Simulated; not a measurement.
**GePbSe4 (model structure): what the settings do to the optical spectrum**

Settings are changed, step by step, from a base run on GePbSe4 (model structure). The cell was made here by substitution or stacking, whether or not such a phase is known. It was built so: 1 of the 2 Ge atoms of the cell replaced by Pb in the I-4 structure of GeSe2.

Calculated with an electronic-structure code; DFT, PBE, plane-wave PAW, default files, scalar-relativistic, independent-particle optical response without local fields.

**1. The starting structure**

It takes space group I-4 (No. 82, tetragonal). The conventional cell has a = 5.686 Å, b = 5.686 Å, c = 10.260 Å, α = 90.00°, β = 90.00°, γ = 90.00°. Nearest to Pb lie 4 Se at 2.46 Å. Nearest to Se lie 1 Ge at 2.43 Å and 1 Pb at 2.46 Å. Nearest to Ge lie 4 Se at 2.43 Å. 1 of the 2 Ge atoms of the cell replaced by Pb in the I-4 structure of GeSe2. Farther neighbours and most contacts between anions are not listed.

Coordinates:

```cif
data_structure
_symmetry_space_group_name_H-M 'I-4'
_symmetry_Int_Tables_number 82
_cell_length_a 5.6863
_cell_length_b 5.6863
_cell_length_c 10.2604
_cell_angle_alpha 90.000
_cell_angle_beta 90.000
_cell_angle_gamma 90.000
_cell_volume 331.76
loop_
_atom_site_label
_atom_site_type_symbol
_atom_site_symmetry_multiplicity
_atom_site_Wyckoff_symbol
_atom_site_fract_x
_atom_site_fract_y
_atom_site_fract_z
_atom_site_occupancy
Pb1 Pb 2 d 0.50000 0.00000 0.25000 1
Se1 Se 8 g 0.24000 0.26620 0.37180 1
Ge1 Ge 2 b 0.50000 0.50000 0.00000 1
```

**2. Relaxation**

The structure was built or cut out here, so it is relaxed before any spectrum is computed.

This step: DFT, PBE, plane-wave PAW, default files, scalar-relativistic, relaxation.

input.yaml reads:

```yaml
crystal:
  lattice:
    - [-2.84314362, 2.84314362, 5.13018275]
    - [2.84314362, -2.84314362, 5.13018275]
    - [2.84314362, 2.84314362, -5.13018275]
  atoms:
    - { symbol: Pb, position: [0.25, 0.75, 0.5] }
    - { symbol: Se, position: [0.638, 0.6118, 0.5062] }
    - { symbol: Se, position: [0.8682, 0.362, 0.9738] }
    - { symbol: Se, position: [0.1056, 0.1318, 0.4938] }
    - { symbol: Se, position: [0.3882, 0.8944, 0.0262] }
    - { symbol: Ge, position: [0.5, 0.5, 0.0] }
kpoints:
  mp_grid: { grid: [6, 6, 6] }
scf:
  occupations: { method: fermi_dirac, width: 0.05 }
hamiltonian:
  xc: pbe
  pseudopotentials: { kind: paw }
output:
  forces: true
  stress: true
relax:
  f_tol: 0.02
  max_steps: 50
  cell: {}
```

Command:

```bash
> dft run input.yaml --threads 2 --pin off --max-ram 5120MiB --backend cpu --events-out ev --progress --plain --runs-dir out
```

Numbers of over 12 decimals in the logs are rounded to 6 here.

What it wrote:

```text
Engine: dft, aarch64-unknown-linux-gnu
Pseudopotentials: kind: paw
Pseudopotential: Pb, paw, valence charge 14, recommended cutoff 420 eV (normal), Pb.paw
Pseudopotential: Se, paw, valence charge 16, recommended cutoff 420 eV (normal), Se.paw
Pseudopotential: Ge, paw, valence charge 14, recommended cutoff 420 eV (normal), Ge.paw
Functional definition: PBE
  parameter kappa = 0.804
[...]
- [-3.100308, 3.100308, 5.159765]
    - [3.100308, -3.100308, 5.159765]
    - [3.100308, 3.100308, -5.159765]
  atoms:
    - { symbol: Pb, position: [0.25, 0.75, 0.500000] }
    - { symbol: Se, position: [0.630453, 0.599185, 0.466111] }
    - { symbol: Se, position: [0.835657, 0.369547, 0.968732] }
    - { symbol: Se, position: [0.133075, 0.164343, 0.533889] }
    - { symbol: Se, position: [0.400815, 0.866925, 0.031268] }
    - { symbol: Ge, position: [0.500000, 0.500000, 3.457200740406248e-18] }
[key lines of the parts left out:]
SCF converged after 8 iterations
Free energy (F): -38078.635515 eV
Fermi energy:    4.973050 eV
P = ⅓ Tr σ = 0.0014 GPa (0.014 kbar)
```

Elapsed: 2.5 min, on 2 threads of Arm Neoverse V2, shared host; peak memory 0.65 GiB.

Step by step:

```tsv
step	energy less that of the first step (eV)	largest force component (eV/Å)	pressure (GPa)	volume (Å³)
1	0.0000	1.5912	8.16	165.88
2	-1.0639	0.2711	-0.23	183.62
3	-1.1112	0.0818	-0.09	193.73
4	-1.1156	0.0302	-0.07	193.80
5	-1.1196	0.0305	0.07	194.65
6	-1.1219	0.0274	0.00	195.40
7	-1.1229	0.0116	0.04	196.41
8	-1.1231	0.0028	0.02	197.27
9*	-1.1279	0.0025	0.05	197.27
10	-1.1281	0.0025	0.00	198.38
11*	-1.1282	0.0025	0.00	198.38
```

Relaxation steps marked * repeat the geometry before them on a plane-wave basis chosen anew for their cell, so energy and pressure can jump there.

The run keeps the 4 symmetry operations that it works with, so distortions that break them were not tested.

```tsv
conventional cell, symmetrised	before	after	change
a (Å)	5.686	6.201	+9.0 %
b (Å)	5.686	6.201	+9.0 %
c (Å)	10.260	10.320	+0.6 %
volume (Å³/atom)	27.65	33.06	+19.6 %
```

The atoms that moved most (Å, as changes of fractional coordinates times the final cell):

```tsv
atom	dx	dy	dz	length
Se4	0.140	0.109	0.103	0.205
Se3	0.109	-0.140	-0.103	0.205
Se5	-0.109	0.140	-0.103	0.205
Se2	-0.140	-0.109	0.103	0.205
```

The relaxation ends with a largest force component of 0.0025 eV/Å and a pressure of 0.00 GPa.

**3. Spectrum**

The spectrum is a sum over vertical transitions between filled and empty bands at the fixed density, so many empty bands are needed.

This step: DFT, PBE, plane-wave PAW, default files, scalar-relativistic, independent-particle optical response without local fields.

input.yaml reads:

```yaml
crystal:
  lattice:
    - [-3.1003078321, 3.1003078321, 5.1597654249]
    - [3.1003078321, -3.1003078321, 5.1597654249]
    - [3.1003078321, 3.1003078321, -5.1597654249]
  atoms:
    - { symbol: Pb, position: [0.25, 0.75, 0.5] }
    - { symbol: Se, position: [0.6304530939, 0.5991851168, 0.4661105074] }
    - { symbol: Se, position: [0.8356574135, 0.3695469061, 0.9687320229] }
    - { symbol: Se, position: [0.1330746094, 0.1643425865, 0.5338894926] }
    - { symbol: Se, position: [0.4008148832, 0.8669253906, 0.0312679771] }
    - { symbol: Ge, position: [0.5, 0.5, 0.0] }
kpoints:
  mp_grid: { grid: [5, 5, 5] }
scf:
  occupations: { method: fixed }
hamiltonian:
  xc: pbe
  pseudopotentials: { kind: paw }
output:
  optics:
    e_range: [0, 30]
    de: 0.05
    sigma: 0.15
    nscf_kmesh: { grid: [6, 6, 6] }
    bands: auto
```

What it wrote:

```text
[...]
Crystal: 6 atoms, lattice volume = 198.381 Å³
Basis set: ecut = 420 eV, 3905 PW (Γ)
Bands: 56, of which v1, the nominal top of the filled ones, is band 46 counted from 1 (45 counted from 0)
[...]
k-points: 21 of 125 (time reversal used)
[...]
SCF 1 converged in 11 iterations: F = -38078.635315 eV  dr2 = 2.18e-12
[...]
SCF converged after 11 iterations
Free energy (F): -38078.635315 eV
[...]
Fermi energy:    4.643768 eV
[...]
(head of the table of spectra)
# eps_inf(xx yy zz) = 11.871842 11.871842 12.249548
# eps_inf_bands = all
# eps_inf_summed_bands(xx yy zz) = 11.852039 11.852039 12.229667
# eps_inf_completed(xx yy zz) = 11.871842 11.871842 12.249548
# k_sum = mesh_cells
# eps2_relative_error = 0.0012
# eps_inf_relative_error = 0.0037
# f_sum_n_eff(xx yy zz) = 52.152710 52.152710 52.093054 of n_electrons = 92.000000
# f_sum_n_eff_momentum_only(xx yy zz) = 37.919515 37.919515 37.651486
# n_bands = 215
# n_bands_set_by = photon_energy
# valid_up_to_ev = 46.893978
# evaluated_top_ev = 96.500000
# all_electron_strengths = true
# band_completion = completed
# lanczos_steps = 4
# wanted_up_to_ev = 33.841175
# change_inside_cells = 0.0001 (estimated)
```

The job ended after 10 min (2 threads; peak memory 3.4 GiB).

Read-outs, printed or worked out from the files:

| Property | Result |
| --- | --- |
| electronic dielectric constant ε∞, mean over x, y and z (by symmetry where fewer were run) | 12.00 |
| absorption onset, first axis (α over 10⁴ cm⁻¹, or the direct gap if that lies higher) | 0.8239 eV |
| main peak of Im epsilon, first axis | 2.646 eV |
| centre of weight of the strongest loss peak in the window | 16.26 eV |
| photocurrent from vertical transitions in a film 500 nm thick on a perfect mirror (two passes), AM1.5G, no front reflection, all carriers collected | 55.25 mA/cm² |
| least direct gap on the mesh | 0.6517 eV |
| bands summed | 215 |
| spectra valid up to | 46.89 eV |
| program's estimate of the k-sum error in Im epsilon | 0.12 % |
| electrons in the f-sum | 52.15 |

The Im ε has structure finer than the step of the table below, so its rows give means over 1 eV, whole bins alone (the curve runs from 0 to 30 eV). Peaks (eV: height): E ∥ x or y 1.1: 12.3, 2.6: 12.4, 4.3: 10.1; E ∥ z 1.1: 14.1, 2.5: 10.2, 4.5: 7.98.

Im ε against photon energy; means over each step:

```tsv
photon energy (eV)	E ∥ x or y	E ∥ z
1	5.60	7.50
2	5.75	5.51
3	7.06	5.92
4	6.86	5.80
5	9.12	5.85
6	6.99	5.10
7	4.15	3.54
8	3.83	4.25
9	2.62	3.42
10	1.77	2.13
11	1.47	2.26
12	1.00	1.70
13	0.884	0.972
14	0.700	0.669
15	0.487	0.523
16	0.387	0.409
17	0.324	0.342
18	0.272	0.292
19	0.225	0.250
20	0.260	0.319
21	0.282	0.300
22	0.187	0.185
23	0.136	0.137
24	0.121	0.126
25	0.122	0.124
26	0.115	0.108
27	0.115	0.116
28	0.123	0.123
29	0.129	0.153
```

**4. Functional RPBE**

Another local or semilocal functional on the same cell shows how much of the result is the choice of functional.

This step: DFT, RPBE, plane-wave PAW, default files, scalar-relativistic, independent-particle optical response without local fields.

Edit input.yaml of step 3 so:

```diff
@@ -17,3 +17,3 @@
 hamiltonian:
-  xc: pbe
+  xc: rpbe
   pseudopotentials: { kind: paw }
```

What it wrote:

```text
[...]
Crystal: 6 atoms, lattice volume = 198.381 Å³
Basis set: ecut = 420 eV, 3905 PW (Γ)
Bands: 56, of which v1, the nominal top of the filled ones, is band 46 counted from 1 (45 counted from 0)
[...]
k-points: 21 of 125 (time reversal used)
[...]
SCF 1 converged in 11 iterations: F = -38124.038273 eV  dr2 = 7.80e-12
[...]
SCF converged after 11 iterations
Free energy (F): -38124.038273 eV
[...]
Fermi energy:    4.748905 eV
[...]
(head of the table of spectra)
# eps_inf(xx yy zz) = 11.282675 11.282675 11.519040
# eps_inf_bands = all
# eps_inf_summed_bands(xx yy zz) = 11.262992 11.262992 11.499284
# eps_inf_completed(xx yy zz) = 11.282675 11.282675 11.519040
# k_sum = mesh_cells
# eps2_relative_error = 0.0011
# eps_inf_relative_error = 0.0037
# f_sum_n_eff(xx yy zz) = 52.186942 52.186942 52.129325 of n_electrons = 92.000000
# f_sum_n_eff_momentum_only(xx yy zz) = 37.897828 37.897828 37.624179
# n_bands = 215
# n_bands_set_by = photon_energy
# valid_up_to_ev = 47.043122
# evaluated_top_ev = 96.650000
# all_electron_strengths = true
# band_completion = completed
# lanczos_steps = 4
# wanted_up_to_ev = 33.841175
# change_inside_cells = 0.0001 (estimated)
```

Wall time 9.7 min (2 threads); peak memory 3.3 GiB; 17 min of CPU time.

This step gave:

| Quantity | Value |
| --- | --- |
| electronic dielectric constant ε∞, mean over x, y and z (by symmetry where fewer were run) | 11.36 |
| absorption onset, first axis (α over 10⁴ cm⁻¹, or the direct gap if that lies higher) | 0.8681 eV |
| main peak of Im epsilon, first axis | 2.663 eV |
| centre of weight of the strongest loss peak in the window | 16.37 eV |
| photocurrent from vertical transitions in a film 500 nm thick on a perfect mirror (two passes), AM1.5G, no front reflection, all carriers collected | 53.50 mA/cm² |
| least direct gap on the mesh | 0.7271 eV |
| spectra valid up to | 47.04 eV |
| program's estimate of the k-sum error in Im epsilon | 0.11 % |
| electrons in the f-sum | 52.19 |

The Im ε, E ∥ x or y has structure finer than the step of the table below, so its rows give means over 1 eV, whole bins alone (the curve runs from 0 to 30 eV). Peaks (eV: height): base run 1.1: 12.3, 2.6: 12.4, 4.3: 10.1; functional RPBE 1.2: 11.6, 2.6: 12.4, 5.0: 9.98.

The runs together, line E ∥ x or y. The Im ε, E ∥ x or y by photon energy; means over each step:

```tsv
photon energy (eV)	base run	functional RPBE
1	5.60	5.00
2	5.75	5.35
3	7.06	7.17
4	6.86	6.08
5	9.12	8.98
6	6.99	7.19
7	4.15	4.11
8	3.83	3.71
9	2.62	2.81
10	1.77	1.84
11	1.47	1.55
12	1.00	1.07
13	0.884	0.917
14	0.700	0.713
15	0.487	0.502
16	0.387	0.401
17	0.324	0.327
18	0.272	0.278
19	0.225	0.225
20	0.260	0.235
21	0.282	0.296
22	0.187	0.186
23	0.136	0.147
24	0.121	0.112
25	0.122	0.120
26	0.115	0.116
27	0.115	0.112
28	0.123	0.120
29	0.129	0.129
```

ε∞ goes from 12.0 to 11.4, the least direct gap goes from 0.652 to 0.727 eV, the onset goes from 0.824 to 0.868 eV and the main peak goes from 2.65 to 2.66 eV, at about the same cost.

**5. Summary of results**

- electronic dielectric constant ε∞, mean over x, y and z (by symmetry where fewer were run) (independent particles): 12.0
- absorption onset, first axis (α over 10⁴ cm⁻¹, or the direct gap if that lies higher): 0.824 eV
- main peak of Im epsilon, first axis: 2.65 eV
- centre of weight of the strongest loss peak in the window, first axis: 16.3 eV
- photocurrent from vertical transitions in a film 500 nm thick on a perfect mirror (two passes), AM1.5G, no front reflection, all carriers collected: 55.3 mA/cm²

ε∞ moves in “functional RPBE” (-5 %). The absorption coefficient passes 10⁴ cm⁻¹ at 0.82 eV, in the infrared, so it absorbs across the visible. Excitons and phonon-assisted transitions are missing, and so are local fields; PBE gaps are as a rule too small, which pulls the onset down and ε∞ up, while the missing spin-orbit coupling works the other way with such heavy atoms. In the base run ε includes the program's bounded estimate of what the bands above those summed add. Spin-orbit coupling is left out although heavy atoms are present. The cell grew by 20 % in the relaxation, which can come from the guessed start or, where layers or molecules are weakly bound, from the missing dispersion term; a larger cell lowers ε.

[Logs are printed without paths, hosts, clocks, repeated set-up lines and the standing remarks that a program may print on its own settings, such as how far it seeks lower states.]

[Hosts, paths, dates, database ids (printed as entryN), source tags and the programs' standing remarks are cut or masked in the printed files.]
